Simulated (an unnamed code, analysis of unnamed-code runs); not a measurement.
## Charge-transition level of Cu on a Zn site in ZnO (HSE06 on PBE structures): cost of one run

unnamed code; plane-wave PAW DFT, PBE; relaxation of all atoms of a defect supercell. The cell holds 32 atoms.

relax0/input.yaml

```yaml
relax:
  f_tol: 0.02
  max_steps: 80
  random_displacement: { amplitude: 0.05, seed: 148 }
crystal:
  lattice:
    - [6.55903994, 0.0, 0.0]
    - [-3.27951997, 5.68029521, 0.0]
    - [0.0, 0.0, 10.58650211]
  atoms:
    - { symbol: Zn, position: [0.166666667, 0.333333333, 0.249983552] }
    - { symbol: Zn, position: [0.333333333, 0.166666667, -1.6448e-05] }
[... 1 atom line left out ...]
    - { symbol: O, position: [0.166666667, 0.333333333, 0.439521448] }
[... 7 atom lines left out ...]
    - { symbol: O, position: [0.166666667, 0.833333333, 0.439521448] }
[... 1 atom line left out ...]
    - { symbol: Cu, position: [0.333333333, 0.666666667, 0.499983552], spin: 1.0 }
[... 13 atom lines left out ...]
    - { symbol: O, position: [0.666666667, 0.833333333, 0.439521448] }
[... 3 atom lines left out ...]
    - { symbol: O, position: [0.666666667, 0.833333333, 0.939521448] }
  host:
    repeats: [2, 2, 2]
    atoms:
      - { symbol: Zn, position: [0.333333333, 0.666666667, 0.499967103] }
      - { symbol: Zn, position: [0.666666667, 0.333333333, -3.2897e-05] }
      - { symbol: O, position: [0.666666667, 0.333333333, 0.379042897] }
      - { symbol: O, position: [0.333333333, 0.666666667, 0.879042897] }
basis:
  ecutwfc: 420
  xc_grid: 2
hamiltonian:
  xc: pbe
kpoints:
  mp_grid: { grid: [2, 2, 2], shift: [0.5, 0.5, 0.5] }
magnetization:
  spin_polarized: true
  initial_magnetization: 1
  spin_locking: { lock_magnetization: hard }
scf:
  occupations: { method: fermi_dirac, width: 0.01 }
  max_iter: 120
output:
  forces: true
  charged_corrections:
    epsilon: [5.21, 5.21, 5.27]
    static_epsilon: [10.56, 10.56, 11.59]
    defect_position: [0.333333, 0.666667, 0.499984]
checkpoint:
  write: "../relax0.run"
  compress: false
  write_wavefunctions: true
  write_every: 100000
```

Run with:

```sh
dft run input.yaml --threads 4 --pin off --max-ram 7536MiB --backend cpu --events-out ev --progress --plain --runs-dir out
```

For reference, a run of the same kind (32 atoms, 4 k-points, 180 bands and 7,607 plane waves; 75 SCF cycles) took 91 s and 1.8 GiB on the same hardware.

Q: Estimate wall time and peak memory on 4 threads of Intel Xeon Platinum 8259CL at 2.50GHz (Skylake/Cascade Lake), shared host.

A cutoff of 420 eV is a sphere of radius 10.5 Å⁻¹, so a cell of 394 Å³ holds about V·G³/6π² = 7,708 plane waves. Symmetry cuts the 2×2×2 mesh from 8 to 4 points. The run has 4 k-points, 180 bands, 7,607 plane waves and two spins. Taking the work of a cycle as k-points × spins × bands × plane waves, that is 2 times the reference, or 3 min at the reference's 75 cycles. The run needed 82 SCF cycles over 8 ionic steps, which makes it about 3.3 min. One copy of the wavefunctions takes 0.16 GiB at 16 bytes a coefficient, against 0.082 GiB in the reference; grids, projectors and work arrays come on top. Measured: about 3 min, with a peak of 2 GiB. The estimate holds within 25 %.

[Logs are printed without paths, hosts, clocks, repeated set-up lines and the standing remarks that a program may print on its own settings, such as how far it seeks lower states.]

[Hosts, paths, dates, database ids (printed as entryN), source tags and the programs' standing remarks are cut or masked in the printed files.]

[For some hosts the program warned that the k-mesh of the response run may be too coarse for force constants and the static dielectric constant; such warnings are not shown here.]
